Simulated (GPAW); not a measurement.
# Cost against accuracy in the optics of GaN

How far do the settings move the optical read-outs of GaN? The cell comes from an older database entry, whose edges can differ from later determinations, mostly by under a per cent.

Method: DFT, PBE, plane-wave PAW (GPAW data sets), scalar-relativistic, RPA, optical limit, in GPAW 26.7.0.

The database entry behind the starting cell differs from later determinations by our own check (about 0.3 % short, ideal inner coordinate), so it need not match the best structure at ambient conditions.

**1. The structure**

Symmetry: P6_3mc, No. 186, hexagonal system. The conventional cell has a = 3.180 Å, b = 3.180 Å, c = 5.166 Å, α = 90.00°, β = 90.00°, γ = 120.00°. Nearest to Ga lie 4 N at 1.94 to 1.95 Å. Nearest to N lie 4 Ga at 1.94 to 1.95 Å. Farther neighbours and most contacts between anions are not listed.

Structure file:

```xyz
4
Lattice="3.1800 0.0000 0.0000 -1.5900 2.7540 0.0000 0.0000 0.0000 5.1660" Properties=species:S:1:pos:R:3 pbc="T T T"
Ga    1.5900    0.9180    2.5830
Ga    0.0000    1.8360    0.0000
N     1.5900    0.9180    4.5203
N     0.0000    1.8360    1.9373
```

**2. Spectrum**

With the density converged, the vertical transitions are summed over the zone.

The input, df.py:

```python
from gpaw.response.df import DielectricFunction

df = DielectricFunction('full.gpw', frequencies={'type': 'nonlinear', 'domega0': 0.03, 'omega2': 8},
                        ecut=50,
                        eta=0.15,
                        nbands=31,
                        eshift=0.4,
                        txt='df.txt')
for direction in ['x', 'z']:
    df.get_dielectric_function(xc='RPA', direction=direction, filename=f'df_{direction}.csv')
```

Launch:

```console
OMP_NUM_THREADS=1 python df.py
```

Numbers of over 12 decimals in the logs are rounded to 6 here.

Log:

```text
Using integrator: PointIntegrator
NonLinearFrequencyDescriptor(from 0.000 to 46.548 eV, 456 points)
Nonperiodic BCs:  [False False False]
Using integrator: PointIntegrator
NonLinearFrequencyDescriptor(from 0.000 to 46.548 eV, 456 points)
Nonperiodic BCs:  [False False False]

Calculating chi0 body with:
    Ground state adapter containing:
    Number of spins: 1
    Number of kpoints: 864
    Number of irreducible kpoints: 100
    Number of completely occupied states: 8
    Number of partially occupied states: 8

    Linear response parametrization:
    q_c: [0.0, 0.0, 0.0]
[...]
Calculating chi0 optical extensions with:
    Ground state adapter containing:
    Number of spins: 1
    Number of kpoints: 864
    Number of irreducible kpoints: 100
    Number of completely occupied states: 8
    Number of partially occupied states: 8

    Linear response parametrization:
    Number of frequency points: 456
    Planewave cutoff: 50.0
    Number of bands: 31
    Number of planewaves: 35
    Broadening (eta): 0.15
Integrating chi0 head and wings.

Symmetries of q_c:
    Direct symmetries (Uq -> q): 6
    Indirect symmetries (TUq -> q): 6
In total 12 allowed symmetries.

100 groups of equivalent kpoints. 88.425926% reduction.

Integral kind: spectral function wings
```

Run time: 9.6 s. Hardware: 1 thread of Arm Neoverse V2, shared host; peak memory 0.22 GiB.

Read-outs, printed or worked out from the files:

```
electronic dielectric constant ε∞, mean over x, y and z (by symmetry where fewer were run) : 5.350
main peak of Im epsilon, first axis                                                        : 6.855 eV
```

The Im ε has structure finer than the step of the table below, so its rows give means over 0.5 eV, whole bins alone (the curve runs from 0 to 14.0 eV). Peaks (eV: height): E ∥ x 6.87: 7.44, 9.15: 5.97, 12.18: 5.30; E ∥ z 3.10: 2.33, 6.33: 10.8, 6.99: 8.82, 7.97: 8.61, 12.26: 6.48.

Values under the direct gap are tails of Lorentzian lines. Table of Im ε by photon energy; means over each step:

```
photon energy (eV)   E ∥ x   E ∥ z
               0.5  0.0180  0.0184
               1.0  0.0405  0.0411
               1.5  0.0802  0.0787
               2.0   0.269   0.211
               2.5   0.627   0.694
               3.0    1.22    1.48
               3.5    1.58    1.11
               4.0    1.50    1.83
               4.5    2.01    2.25
               5.0    2.03    2.14
               5.5    3.23    3.24
               6.0    5.00    5.06
               6.5    6.23    7.98
               7.0    6.86    7.77
               7.5    6.24    6.38
               8.0    6.20    7.47
               8.5    6.33    4.85
               9.0    5.49    4.07
               9.5    4.95    3.71
              10.0    4.30    3.78
              10.5    3.94    3.60
              11.0    3.77    4.09
              11.5    4.30    5.93
              12.0    5.17    6.28
              12.5    4.76    5.37
              13.0    3.92    3.42
              13.5    3.07    2.45
```

**3. Scissors of 0.8 eV**

A scissors shift moves all empty bands up rigidly, as a cheap stand-in for the quasiparticle correction.

Edit df.py of step 2 so:

```diff
@@ -6,3 +6,3 @@
                         nbands=31,
-                        eshift=0.4,
+                        eshift=0.8,
                         txt='df.txt')
```

Launch:

```console
OMP_NUM_THREADS=1 python df.py
```

Log:

```text
Using integrator: PointIntegrator
NonLinearFrequencyDescriptor(from 0.000 to 46.548 eV, 456 points)
Nonperiodic BCs:  [False False False]
Using integrator: PointIntegrator
NonLinearFrequencyDescriptor(from 0.000 to 46.548 eV, 456 points)
Nonperiodic BCs:  [False False False]

Calculating chi0 body with:
    Ground state adapter containing:
    Number of spins: 1
    Number of kpoints: 864
    Number of irreducible kpoints: 100
    Number of completely occupied states: 8
    Number of partially occupied states: 8

    Linear response parametrization:
    q_c: [0.0, 0.0, 0.0]
[...]
Calculating chi0 optical extensions with:
    Ground state adapter containing:
    Number of spins: 1
    Number of kpoints: 864
    Number of irreducible kpoints: 100
    Number of completely occupied states: 8
    Number of partially occupied states: 8

    Linear response parametrization:
    Number of frequency points: 456
    Planewave cutoff: 50.0
    Number of bands: 31
    Number of planewaves: 35
    Broadening (eta): 0.15
Integrating chi0 head and wings.

Symmetries of q_c:
    Direct symmetries (Uq -> q): 6
    Indirect symmetries (TUq -> q): 6
In total 12 allowed symmetries.

100 groups of equivalent kpoints. 88.425926% reduction.

Integral kind: spectral function wings
```

Run time: 9.7 s. Hardware: 1 thread; peak memory 0.22 GiB.

This step gave:

```
electronic dielectric constant ε∞, mean over x, y and z (by symmetry where fewer were run) : 5.117
main peak of Im epsilon, first axis                                                        : 7.257 eV
```

The Im ε, E ∥ x has structure finer than the step of the table below, so its rows give means over 0.5 eV, whole bins alone (the curve runs from 0 to 14.0 eV). Peaks (eV: height): base run 6.87: 7.44, 9.15: 5.97, 12.18: 5.30; scissors of 0.8 eV 7.27: 7.46, 9.55: 5.96, 12.59: 5.31.

The runs together, line E ∥ x. Im ε, E ∥ x against photon energy; means over each step:

| photon energy (eV) | base run | scissors of 0.8 eV |
| --- | --- | --- |
| 0.5 | 0.0180 | 0.0137 |
| 1.0 | 0.0405 | 0.0297 |
| 1.5 | 0.0802 | 0.0524 |
| 2.0 | 0.269 | 0.0990 |
| 2.5 | 0.627 | 0.404 |
| 3.0 | 1.22 | 0.607 |
| 3.5 | 1.58 | 1.29 |
| 4.0 | 1.50 | 1.71 |
| 4.5 | 2.01 | 1.54 |
| 5.0 | 2.03 | 2.01 |
| 5.5 | 3.23 | 2.28 |
| 6.0 | 5.00 | 3.34 |
| 6.5 | 6.23 | 5.55 |
| 7.0 | 6.86 | 6.41 |
| 7.5 | 6.24 | 6.63 |
| 8.0 | 6.20 | 6.25 |
| 8.5 | 6.33 | 6.30 |
| 9.0 | 5.49 | 6.03 |
| 9.5 | 4.95 | 5.60 |
| 10.0 | 4.30 | 4.62 |
| 10.5 | 3.94 | 4.36 |
| 11.0 | 3.77 | 3.82 |
| 11.5 | 4.30 | 3.85 |
| 12.0 | 5.17 | 4.48 |
| 12.5 | 4.76 | 5.22 |
| 13.0 | 3.92 | 4.58 |
| 13.5 | 3.07 | 3.81 |

ε∞ goes from 5.35 to 5.12 and the main peak goes from 6.85 to 7.26 eV, at about the same cost.

**4. Scissors of 1.2 eV**

Edit df.py of step 3 so:

```diff
@@ -6,3 +6,3 @@
                         nbands=31,
-                        eshift=0.8,
+                        eshift=1.2,
                         txt='df.txt')
```

Launch:

```console
OMP_NUM_THREADS=1 python df.py
```

Log:

```text
Using integrator: PointIntegrator
NonLinearFrequencyDescriptor(from 0.000 to 46.548 eV, 456 points)
Nonperiodic BCs:  [False False False]
Using integrator: PointIntegrator
NonLinearFrequencyDescriptor(from 0.000 to 46.548 eV, 456 points)
Nonperiodic BCs:  [False False False]

Calculating chi0 body with:
    Ground state adapter containing:
    Number of spins: 1
    Number of kpoints: 864
    Number of irreducible kpoints: 100
    Number of completely occupied states: 8
    Number of partially occupied states: 8

    Linear response parametrization:
    q_c: [0.0, 0.0, 0.0]
[...]
Calculating chi0 optical extensions with:
    Ground state adapter containing:
    Number of spins: 1
    Number of kpoints: 864
    Number of irreducible kpoints: 100
    Number of completely occupied states: 8
    Number of partially occupied states: 8

    Linear response parametrization:
    Number of frequency points: 456
    Planewave cutoff: 50.0
    Number of bands: 31
    Number of planewaves: 35
    Broadening (eta): 0.15
Integrating chi0 head and wings.

Symmetries of q_c:
    Direct symmetries (Uq -> q): 6
    Indirect symmetries (TUq -> q): 6
In total 12 allowed symmetries.

100 groups of equivalent kpoints. 88.425926% reduction.

Integral kind: spectral function wings
```

Wall time 9.9 s (1 thread); peak memory 0.22 GiB.

This step gave:

- electronic dielectric constant ε∞, mean over x, y and z (by symmetry where fewer were run): 4.913
- main peak of Im epsilon, first axis: 7.657 eV

The runs together, line E ∥ x. Im ε, E ∥ x against photon energy; read off at these points:

```
photon energy (eV)  base run  scissors of 1.2 eV
             0.000         0                   0
             0.250   0.00869             0.00534
             0.500    0.0178              0.0108
             0.750    0.0280              0.0166
             1.000    0.0400              0.0229
             1.250    0.0553              0.0301
             1.500    0.0775              0.0384
             1.750     0.116              0.0486
             2.000     0.215              0.0619
             2.250     0.660              0.0813
             2.500     0.571               0.114
             2.750     0.556               0.192
             3.000      1.52               0.519
             3.250      1.14               0.685
             3.500      1.56               0.501
             3.750      1.89                1.29
             4.000      1.33                1.30
             4.250      1.72                1.29
             4.500      2.09                2.06
             4.750      1.97                1.40
             5.000      1.85                1.58
             5.250      2.81                2.12
             5.500      3.18                1.99
             5.750      3.50                1.81
             6.000      4.97                2.48
             6.250      6.45                3.38
             6.282      6.46                3.26
             6.500      5.78                3.32
             6.750      7.07                4.48
             6.875      7.44                5.74
             7.000      7.03                6.38
             7.250      6.20                5.93
             7.500      6.13                6.68
             7.670      6.50                7.46
             7.750      6.27                7.26
             8.000      6.10                6.19
             8.250      6.55                6.05
             8.330      6.63                6.26
             8.500      6.61                6.40
             8.750      5.28                6.09
             9.000      5.51                6.44
             9.153      5.97                6.62
             9.250      5.83                6.59
             9.500      5.09                5.64
             9.750      3.96                5.31
            10.000      4.48                5.96
            10.250      4.33                5.25
            10.500      3.91                4.08
            10.750      3.65                4.43
            11.000      3.69                4.33
            11.250      4.05                4.03
            11.500      4.20                3.63
            11.750      4.85                3.72
            12.000      5.19                3.97
            12.181      5.30                4.14
            12.250      5.27                4.17
            12.500      4.79                4.68
            12.750      4.26                5.19
            13.000      3.89                5.32
            13.250      3.68                4.87
            13.500      3.07                4.34
            13.750      2.42                4.03
```

ε∞ goes from 5.35 to 4.91 and the main peak goes from 6.85 to 7.66 eV, at about the same cost.

**5. Scissors of 1.6 eV**

Edit df.py of step 4 so:

```diff
@@ -6,3 +6,3 @@
                         nbands=31,
-                        eshift=1.2,
+                        eshift=1.6,
                         txt='df.txt')
```

Launch:

```console
OMP_NUM_THREADS=1 python df.py
```

Log:

```text
Using integrator: PointIntegrator
NonLinearFrequencyDescriptor(from 0.000 to 46.548 eV, 456 points)
Nonperiodic BCs:  [False False False]
Using integrator: PointIntegrator
NonLinearFrequencyDescriptor(from 0.000 to 46.548 eV, 456 points)
Nonperiodic BCs:  [False False False]

Calculating chi0 body with:
    Ground state adapter containing:
    Number of spins: 1
    Number of kpoints: 864
    Number of irreducible kpoints: 100
    Number of completely occupied states: 8
    Number of partially occupied states: 8

    Linear response parametrization:
    q_c: [0.0, 0.0, 0.0]
[...]
Calculating chi0 optical extensions with:
    Ground state adapter containing:
    Number of spins: 1
    Number of kpoints: 864
    Number of irreducible kpoints: 100
    Number of completely occupied states: 8
    Number of partially occupied states: 8

    Linear response parametrization:
    Number of frequency points: 456
    Planewave cutoff: 50.0
    Number of bands: 31
    Number of planewaves: 35
    Broadening (eta): 0.15
Integrating chi0 head and wings.

Symmetries of q_c:
    Direct symmetries (Uq -> q): 6
    Indirect symmetries (TUq -> q): 6
In total 12 allowed symmetries.

100 groups of equivalent kpoints. 88.425926% reduction.

Integral kind: spectral function wings
```

Elapsed: 10 s, on 1 thread; peak memory 0.22 GiB.

Read-outs, printed or worked out from the files:

| Property | Result |
| --- | --- |
| electronic dielectric constant ε∞, mean over x, y and z (by symmetry where fewer were run) | 4.731 |
| main peak of Im epsilon, first axis | 8.053 eV |

The Im ε, E ∥ x has structure finer than the step of the table below, so its rows give means over 0.5 eV, whole bins alone (the curve runs from 0 to 14.0 eV). Peaks (eV: height): base run 6.87: 7.44, 9.15: 5.97, 12.18: 5.30; scissors of 1.6 eV 8.03: 7.43, 10.38: 6.01, 13.43: 5.31.

The runs together, line E ∥ x. The Im ε, E ∥ x by photon energy; means over each step:

```
photon energy (eV)  base run  scissors of 1.6 eV
               0.5    0.0180             0.00888
               1.0    0.0405              0.0186
               1.5    0.0802              0.0303
               2.0     0.269              0.0463
               2.5     0.627              0.0732
               3.0      1.22               0.152
               3.5      1.58               0.607
               4.0      1.50               0.841
               4.5      2.01                1.33
               5.0      2.03                1.74
               5.5      3.23                1.81
               6.0      5.00                1.91
               6.5      6.23                2.87
               7.0      6.86                3.83
               7.5      6.24                6.13
               8.0      6.20                6.88
               8.5      6.33                6.21
               9.0      5.49                6.25
               9.5      4.95                6.49
              10.0      4.30                5.53
              10.5      3.94                5.57
              11.0      3.77                4.30
              11.5      4.30                4.21
              12.0      5.17                3.70
              12.5      4.76                4.04
              13.0      3.92                4.88
              13.5      3.07                5.11
```

ε∞ goes from 5.35 to 4.73 and the main peak goes from 6.85 to 8.05 eV, at about the same cost.

**6. Scissors of 2 eV**

Edit df.py of step 5 so:

```diff
@@ -6,3 +6,3 @@
                         nbands=31,
-                        eshift=1.6,
+                        eshift=2.0,
                         txt='df.txt')
```

Launch:

```console
OMP_NUM_THREADS=1 python df.py
```

Log:

```text
Using integrator: PointIntegrator
NonLinearFrequencyDescriptor(from 0.000 to 46.548 eV, 456 points)
Nonperiodic BCs:  [False False False]
Using integrator: PointIntegrator
NonLinearFrequencyDescriptor(from 0.000 to 46.548 eV, 456 points)
Nonperiodic BCs:  [False False False]

Calculating chi0 body with:
    Ground state adapter containing:
    Number of spins: 1
    Number of kpoints: 864
    Number of irreducible kpoints: 100
    Number of completely occupied states: 8
    Number of partially occupied states: 8

    Linear response parametrization:
    q_c: [0.0, 0.0, 0.0]
[...]
Calculating chi0 optical extensions with:
    Ground state adapter containing:
    Number of spins: 1
    Number of kpoints: 864
    Number of irreducible kpoints: 100
    Number of completely occupied states: 8
    Number of partially occupied states: 8

    Linear response parametrization:
    Number of frequency points: 456
    Planewave cutoff: 50.0
    Number of bands: 31
    Number of planewaves: 35
    Broadening (eta): 0.15
Integrating chi0 head and wings.

Symmetries of q_c:
    Direct symmetries (Uq -> q): 6
    Indirect symmetries (TUq -> q): 6
In total 12 allowed symmetries.

100 groups of equivalent kpoints. 88.425926% reduction.

Integral kind: spectral function wings
```

It took 9.9 s on 1 thread; peak memory 0.22 GiB.

This step gave:

```
electronic dielectric constant ε∞, mean over x, y and z (by symmetry where fewer were run) : 4.568
main peak of Im epsilon, first axis                                                        : 8.458 eV
```

The Im ε, E ∥ x has structure finer than the step of the table below, so its rows give means over 0.5 eV, whole bins alone (the curve runs from 0 to 14.0 eV). Peaks (eV: height): base run 6.87: 7.44, 9.15: 5.97, 12.18: 5.30; scissors of 2 eV 8.45: 7.46, 10.81: 5.98, 13.77: 5.33.

The runs together, line E ∥ x. Table of Im ε, E ∥ x by photon energy; means over each step:

| photon energy (eV) | base run | scissors of 2 eV |
| --- | --- | --- |
| 0.5 | 0.0180 | 0.00739 |
| 1.0 | 0.0405 | 0.0153 |
| 1.5 | 0.0802 | 0.0245 |
| 2.0 | 0.269 | 0.0362 |
| 2.5 | 0.627 | 0.0531 |
| 3.0 | 1.22 | 0.0840 |
| 3.5 | 1.58 | 0.199 |
| 4.0 | 1.50 | 0.639 |
| 4.5 | 2.01 | 1.06 |
| 5.0 | 2.03 | 1.43 |
| 5.5 | 3.23 | 1.60 |
| 6.0 | 5.00 | 1.94 |
| 6.5 | 6.23 | 1.93 |
| 7.0 | 6.86 | 3.07 |
| 7.5 | 6.24 | 4.39 |
| 8.0 | 6.20 | 6.16 |
| 8.5 | 6.33 | 6.96 |
| 9.0 | 5.49 | 6.20 |
| 9.5 | 4.95 | 6.21 |
| 10.0 | 4.30 | 6.50 |
| 10.5 | 3.94 | 5.45 |
| 11.0 | 3.77 | 5.33 |
| 11.5 | 4.30 | 4.26 |
| 12.0 | 5.17 | 4.09 |
| 12.5 | 4.76 | 3.72 |
| 13.0 | 3.92 | 4.16 |
| 13.5 | 3.07 | 5.07 |

ε∞ goes from 5.35 to 4.57 and the main peak goes from 6.85 to 8.46 eV, at about the same cost.

**7. Cost and result**

Times are for 1 thread of Arm Neoverse V2, shared host. The series side by side:

```
no.                 run  electronic dielectric constant ε∞, mean over x, y and z (by symmetry where fewer were run)  main peak of Im epsilon, first axis (eV)   time  memory (GiB)
  1            scissors                                                                                       5.350                                     6.855  9.6 s          0.22
  2  scissors of 0.8 eV                                                                                       5.117                                     7.257  9.7 s          0.22
  3  scissors of 1.2 eV                                                                                       4.913                                     7.657  9.9 s          0.22
  4  scissors of 1.6 eV                                                                                       4.731                                     8.053   10 s          0.22
  5    scissors of 2 eV                                                                                       4.568                                     8.458  9.9 s          0.22
```

**8. Summary of results**

```yaml
electronic_dielectric_constant_eps_infinity_mean_over_x_y_and_z_by_symmetry_where_fewer_were_run_rpa: 5.35
main_peak_of_im_epsilon_first_axis: 6.85 eV
```

**Reading.** ε∞ moves most in “scissors of 2 eV” (-15 %), “scissors of 1.6 eV” (-12 %) and “scissors of 1.2 eV” (-8 %). Local fields change the static value along x from 5.51 to 5.31 (-3 %). Across the runs of step 7 the electronic dielectric constant ε∞, mean over x, y and z (by symmetry where fewer were run) runs from 4.57 (scissors of 2 eV) to 5.35 (scissors). Excitons and phonon-assisted transitions are missing. The sum runs over mesh points, so small or evenly spaced maxima can still be ripples of the mesh.

[Machine, clock and banner lines and Python warnings are left out of the logs.]

[Logs are printed without paths, hosts, clocks, repeated set-up lines and the standing remarks that a program may print on its own settings, such as how far it seeks lower states.]

[Hosts, paths, dates, database ids (printed as entryN), source tags and the programs' standing remarks are cut or masked in the printed files.]
